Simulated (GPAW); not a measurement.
## Energy-loss spectra of KNbF3 (model structure) at finite momentum

What would EELS show for KNbF3 (model structure) at finite q? The structure is a model built here, which may or may not match a known phase. It was built so: All Na replaced by K and V replaced by Nb in the Pm-3m structure of NaVF3. The cell given below was relaxed beforehand with the unnamed code.

Program: GPAW 26.7.0. Level of theory: DFT, PBE, plane-wave PAW (GPAW data sets), scalar-relativistic, RPA, finite momentum transfer. Results are calculated unless marked as measured.

## 1. Starting point

It takes space group Pm-3m (No. 221, cubic). The conventional cell has a = 4.338 Å, b = 4.338 Å, c = 4.338 Å, α = 90.00°, β = 90.00°, γ = 90.00°. Nb has 6 F at 2.17 Å nearest. Nearest to K lie 12 F at 3.07 Å. F has 2 Nb at 2.17 Å and 4 K at 3.07 Å nearest. All Na replaced by K and V replaced by Nb in the Pm-3m structure of NaVF3. Farther neighbours and most contacts between anions are not listed.

As a file:

```cif
data_structure
_symmetry_space_group_name_H-M 'Pm-3m'
_symmetry_Int_Tables_number 221
_cell_length_a 4.3381
_cell_length_b 4.3381
_cell_length_c 4.3381
_cell_angle_alpha 90.000
_cell_angle_beta 90.000
_cell_angle_gamma 90.000
_cell_volume 81.64
loop_
_atom_site_label
_atom_site_type_symbol
_atom_site_symmetry_multiplicity
_atom_site_Wyckoff_symbol
_atom_site_fract_x
_atom_site_fract_y
_atom_site_fract_z
_atom_site_occupancy
Nb1 Nb 1 b 0.50000 0.50000 0.50000 1
K1 K 1 a 0.00000 0.00000 0.00000 1
F1 F 3 c 0.50000 0.50000 0.00000 1
```

## 2. Bands for the response

The response needs many more empty bands than the density does.

This step: DFT, PBE, plane-wave PAW (GPAW data sets), scalar-relativistic, bands at fixed density (GPAW 26.7.0).

nscf.py

```python
from ase.dft.bandgap import bandgap
from gpaw import GPAW, FermiDirac

calc = GPAW('gs.gpw').fixed_density(kpts={'size': (8, 8, 8), 'gamma': True}, nbands=47, convergence={'bands': 41},
                                    occupations=FermiDirac(0.05), txt='nscf.txt')
print('gap (eV)', bandgap(calc, output=None)[0])
print('direct gap (eV)', bandgap(calc, direct=True, output=None)[0])
calc.write('full.gpw', mode='all')
```

Started as:

```
> OMP_NUM_THREADS=1 python nscf.py
```

Output:

```text
Diagonalizing LCAO Hamiltonian
Converting LCAO to pw mode
convergence criteria:
- Maximum integral of absolute [eigenst]ate change: 4e-08 eV^2 / valence electron
maximum number of iterations: 150

SCF iterations
|iter     |      energy | eigst |  dens |
|iter:   1||             | +2.87 |       |
|iter:   2||             | +1.70 |       |
|iter:   3||             | +0.79 |       |
[...]
|iter:  10||             | -6.14 |       |
|iter:  11||             | -6.99 |       |
|iter:  12||             | -7.67c|       |
SCF steps: 12
  __  _  _
 | _ |_)|_||  |
 |__||  | ||/\| - 26.7.0

Versions:
  Python: 3.12.14
  ASE:    3.29.0
  Numpy:  2.5.5
  Scipy:  1.18.1
  Libxc:  7.0.0

Input parameters:
  mode=PW(ecut=500.0),
  convergence={'bands': 41},
  gpts=array([24, 24, 24]),
  kpts=MonkhorstPack(size=(8, 8, 8), gamma=True),
  maxiter=150,
  nbands=47,
  occupations=Occupations(name='fermi-dirac', width=0.05, fixmagmom=False),
  parallel={},
  xc=XC(name='PBE')

--- standard output ---
gap (eV) 0.0
direct gap (eV) 0.0
```

Wall time 56 s (1 thread of Arm Neoverse V2, shared host); peak memory 0.24 GiB.

## 3. Loss at finite momentum

The inverse dielectric function at finite momentum is what electrons and inelastic X-rays measure.

This step: DFT, PBE, plane-wave PAW (GPAW data sets), scalar-relativistic, RPA, finite momentum transfer (GPAW 26.7.0).

eels.py

```python
import numpy as np
from gpaw.response.df import DielectricFunction

df = DielectricFunction('full.gpw', frequencies={'type': 'nonlinear', 'domega0': 0.03, 'omega2': 8},
                        ecut=50,
                        eta=0.2,
                        nbands=41,
                        txt='df.txt')
for i, q_c in enumerate([[0.1250000000, 0.1250000000, 0.0000000000], [0.2500000000, 0.2500000000, 0.0000000000], [0.5000000000, 0.5000000000, 0.0000000000]]):
    df.get_eels_spectrum(xc='RPA', q_c=np.array(q_c), filename=f'eels_{i}.csv')
```

Started as:

```
> OMP_NUM_THREADS=1 python eels.py
```

Output:

```text
Using integrator: PointIntegrator
NonLinearFrequencyDescriptor(from 0.000 to 72.254 eV, 509 points)
Nonperiodic BCs:  [False False False]
Using integrator: PointIntegrator
NonLinearFrequencyDescriptor(from 0.000 to 72.254 eV, 509 points)
Nonperiodic BCs:  [False False False]
Using integrator: PointIntegrator

Calculating chi0 body with:
    Ground state adapter containing:
    Number of spins: 1
    Number of kpoints: 512
    Number of irreducible kpoints: 35
    Number of completely occupied states: 20
    Number of partially occupied states: 24

    Linear response parametrization:
    q_c: [0.125, 0.125, 0.0]
    Number of frequency points: 509
    Planewave cutoff: 50.0
    Number of bands: 41
    Number of planewaves: 71
    Broadening (eta): 0.2

Integrating chi0 body.

Symmetries of q_c:
    Direct symmetries (Uq -> q): 4
    Indirect symmetries (TUq -> q): 0
In total 4 allowed symmetries.

180 groups of equivalent kpoints. 64.84375% reduction.

Integral kind: spectral function
```

Elapsed: 52 s, on 1 thread; peak memory 0.38 GiB.

Numbers from this step:

```
centre of weight of the strongest loss peak in the window : 2.563 eV
```

The loss function −Im 1/ε(q,E) has structure finer than the step of the table below, so its rows give means over 0.5 eV, whole bins alone (the curve runs from 0 to 15.5 eV). Peaks (eV: height): q = 0.26 Å⁻¹ 2.55: 1.69, 5.77: 0.307, 12.67: 0.784; q = 0.51 Å⁻¹ 2.62: 0.945, 5.77: 0.228, 12.92: 0.819; q = 1.02 Å⁻¹ 2.62: 0.420, 14.77: 0.509.

The momentum lies along (0.71, 0.71, 0.00); shown as far as the bands summed reach, 16 eV; sum at mesh points, not converged in k. Table of loss function −Im 1/ε(q,E) by energy loss; means over each step:

| energy loss (eV) | q = 0.26 Å⁻¹ | q = 0.51 Å⁻¹ | q = 1.02 Å⁻¹ |
| --- | --- | --- | --- |
| 0.5 | 0.0197 | 0.0226 | 0.0153 |
| 1.0 | 0.0374 | 0.0483 | 0.0326 |
| 1.5 | 0.0980 | 0.0712 | 0.0409 |
| 2.0 | 0.367 | 0.255 | 0.0754 |
| 2.5 | 1.34 | 0.796 | 0.309 |
| 3.0 | 0.544 | 0.608 | 0.191 |
| 3.5 | 0.147 | 0.205 | 0.106 |
| 4.0 | 0.117 | 0.125 | 0.102 |
| 4.5 | 0.103 | 0.116 | 0.111 |
| 5.0 | 0.151 | 0.144 | 0.101 |
| 5.5 | 0.255 | 0.200 | 0.0970 |
| 6.0 | 0.242 | 0.195 | 0.0833 |
| 6.5 | 0.0941 | 0.0992 | 0.0736 |
| 7.0 | 0.0608 | 0.0653 | 0.0760 |
| 7.5 | 0.0824 | 0.0858 | 0.0751 |
| 8.0 | 0.154 | 0.140 | 0.101 |
| 8.5 | 0.153 | 0.155 | 0.142 |
| 9.0 | 0.161 | 0.148 | 0.157 |
| 9.5 | 0.187 | 0.158 | 0.144 |
| 10.0 | 0.238 | 0.172 | 0.155 |
| 10.5 | 0.337 | 0.241 | 0.185 |
| 11.0 | 0.451 | 0.342 | 0.221 |
| 11.5 | 0.567 | 0.467 | 0.278 |
| 12.0 | 0.634 | 0.593 | 0.339 |
| 12.5 | 0.742 | 0.699 | 0.441 |
| 13.0 | 0.747 | 0.802 | 0.493 |
| 13.5 | 0.658 | 0.676 | 0.493 |
| 14.0 | 0.611 | 0.632 | 0.478 |
| 14.5 | 0.624 | 0.642 | 0.489 |
| 15.0 | 0.633 | 0.577 | 0.488 |

## 4. Loss with ALDA

The adiabatic LDA kernel adds short-range exchange and correlation to the response; in crystals it binds no excitons.

This step: DFT, PBE, plane-wave PAW (GPAW data sets), scalar-relativistic, linear-response TDDFT with the ALDA kernel, finite momentum transfer (GPAW 26.7.0).

eels.py

```python
import numpy as np
from gpaw.response.df import DielectricFunction

df = DielectricFunction('full.gpw', frequencies={'type': 'nonlinear', 'domega0': 0.03, 'omega2': 8},
                        ecut=50,
                        eta=0.2,
                        nbands=41,
                        txt='df.txt')
for i, q_c in enumerate([[0.0000000000, 0.2500000000, 0.0000000000], [0.0000000000, 0.5000000000, 0.0000000000]]):
    df.get_eels_spectrum(xc='ALDA', q_c=np.array(q_c), filename=f'eels_{i}.csv')
```

Started as:

```
> OMP_NUM_THREADS=1 python eels.py
```

Output:

```text
Using integrator: PointIntegrator
NonLinearFrequencyDescriptor(from 0.000 to 72.254 eV, 509 points)
Nonperiodic BCs:  [False False False]
Using integrator: PointIntegrator
NonLinearFrequencyDescriptor(from 0.000 to 72.254 eV, 509 points)
Nonperiodic BCs:  [False False False]
Using integrator: PointIntegrator

Calculating chi0 body with:
    Ground state adapter containing:
    Number of spins: 1
    Number of kpoints: 512
    Number of irreducible kpoints: 35
    Number of completely occupied states: 20
    Number of partially occupied states: 24

    Linear response parametrization:
    q_c: [0.0, 0.25, 0.0]
    Number of frequency points: 509
    Planewave cutoff: 50.0
    Number of bands: 41
    Number of planewaves: 69
    Broadening (eta): 0.2

Integrating chi0 body.

Symmetries of q_c:
    Direct symmetries (Uq -> q): 8
    Indirect symmetries (TUq -> q): 0
In total 8 allowed symmetries.

120 groups of equivalent kpoints. 76.5625% reduction.

Integral kind: spectral function
```

The job ended after 31 s (1 thread; peak memory 0.82 GiB).

This step gave:

```
centre of weight of the strongest loss peak in the window : 2.427 eV
```

The momentum lies along (0.00, 1.00, 0.00); shown as far as the bands summed reach, 16 eV; sum at mesh points, not converged in k. Table of loss function −Im 1/ε(q,E) by energy loss; read off at these points:

| energy loss (eV) | q = 0.36 Å⁻¹ | q = 0.72 Å⁻¹ |
| --- | --- | --- |
| 0.00 | 0 | 0 |
| 0.50 | 0.0185 | 0.0137 |
| 1.00 | 0.0410 | 0.0391 |
| 1.50 | 0.0984 | 0.0873 |
| 2.00 | 0.442 | 0.354 |
| 2.32 | 1.20 | 0.669 |
| 2.43 | 1.27 | 0.647 |
| 2.50 | 1.24 | 0.597 |
| 3.00 | 0.311 | 0.160 |
| 3.50 | 0.105 | 0.0783 |
| 4.00 | 0.116 | 0.112 |
| 4.50 | 0.100 | 0.103 |
| 5.00 | 0.157 | 0.118 |
| 5.50 | 0.243 | 0.193 |
| 5.82 | 0.296 | 0.216 |
| 6.00 | 0.250 | 0.196 |
| 6.50 | 0.0884 | 0.120 |
| 7.00 | 0.0563 | 0.0698 |
| 7.50 | 0.0927 | 0.104 |
| 8.00 | 0.144 | 0.142 |
| 8.50 | 0.141 | 0.128 |
| 9.00 | 0.149 | 0.164 |
| 9.50 | 0.160 | 0.158 |
| 10.00 | 0.174 | 0.159 |
| 10.50 | 0.244 | 0.193 |
| 11.00 | 0.343 | 0.207 |
| 11.50 | 0.469 | 0.297 |
| 12.00 | 0.614 | 0.467 |
| 12.50 | 0.706 | 0.533 |
| 12.75 | 0.745 | 0.506 |
| 13.00 | 0.738 | 0.536 |
| 13.34 | 0.735 | 0.621 |
| 13.50 | 0.681 | 0.609 |
| 14.00 | 0.596 | 0.558 |
| 14.50 | 0.638 | 0.598 |
| 15.00 | 0.560 | 0.533 |
| 15.50 | 0.555 | 0.466 |

## 5. Results

```yaml
centre_of_weight_of_the_strongest_loss_peak_in_the_window: 2.56 eV
centre_of_weight_of_the_strongest_loss_peak_in_the_window: 2.43 eV
```

**Reading.** At q = 0.26 Å⁻¹ the loss function has distinct maxima near 2.6 eV, 5.8 eV and 12.7 eV. Heights and fine structure depend on the k-mesh and the broadening typed. The run has no spin polarisation; a magnetic or correlated state could open a gap and remove the low-energy features. The window ends at 16 eV, and stronger loss can lie above it. 

[Machine, clock and banner lines and Python warnings are left out of the logs.]

[Logs are printed without paths, hosts, clocks, repeated set-up lines and the standing remarks that a program may print on its own settings, such as how far it seeks lower states.]

[Hosts, paths, dates, database ids (printed as entryN), source tags and the programs' standing remarks are cut or masked in the printed files.]
